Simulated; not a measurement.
In doubt: one-shot GW on d or f shells is unsure, so the values of those runs are not to be relied on.

Rows from a G0W0 calculation on FeS2 (Marcasite) (G0W0 on PBE+U, plane waves, PAW; 4×4×4 mesh, 336 empty bands, screening to 150 eV), in eV. Spin-orbit coupling is left out.

The database entry behind the starting cell differs from later determinations by our own check (an axis about 0.6 % short against later determinations), so it need not match the best structure at ambient conditions.

| row | k | band | start | Σx | Σc at the solution | Vxc |
| --- | --- | --- | --- | --- | --- | --- |
| A | Γ | v1 | 11.292 | -19.160 | 2.186 | -16.435 |
| B | (0.000, 0.250, 0.000) | c2 | 14.211 | -19.183 | -5.020 | -24.928 |
| C | Γ | c1 | 13.855 | -11.449 | -4.011 | -15.668 |
| D | (0.000, 0.250, 0.000) | v1 | 11.394 | -24.166 | 3.172 | -21.174 |
| E | (0.000, 0.250, 0.000) | c1 | 13.670 | -12.756 | -3.832 | -16.946 |
| F | Γ | c2 | 14.559 | -22.039 | -6.157 | -29.014 |

Q: Give the quasiparticle energies and the shift of each level.

The quasiparticle equation reads E = start + Σx + Σc(E) − Vxc.

| row | E (eV) | shift (eV) |
| --- | --- | --- |
| A | 10.754 | −0.539 |
| B | 14.936 | +0.725 |
| C | 14.063 | +0.208 |
| D | 11.575 | +0.180 |
| E | 14.028 | +0.358 |
| F | 15.377 | +0.818 |

Limits: not at the basis limit; no spin polarisation; d states lean on the start; coarse k mesh.

Measured cost: 26 s on 1 × NVIDIA H100 80GB HBM3 (shared by up to 6 runs) with 2 threads of AMD EPYC 7R13 (Zen 3), shared host (G0W0, PBE+U, FeS2, 6 atoms, k-mesh 4×4×4, cutoff 420 eV, 336 empty bands, screening cutoff 150 eV, contour deformation).

[Runs of the session that timed out or met a known fault of the program may be left out.]

[Cells called generated may have been cut or substituted from an entry of the Crystallography Open Database or the Materials Project.]

[Hosts, paths, dates, database ids (printed as entryN), source tags and the programs' standing remarks are cut or masked in the printed files.]
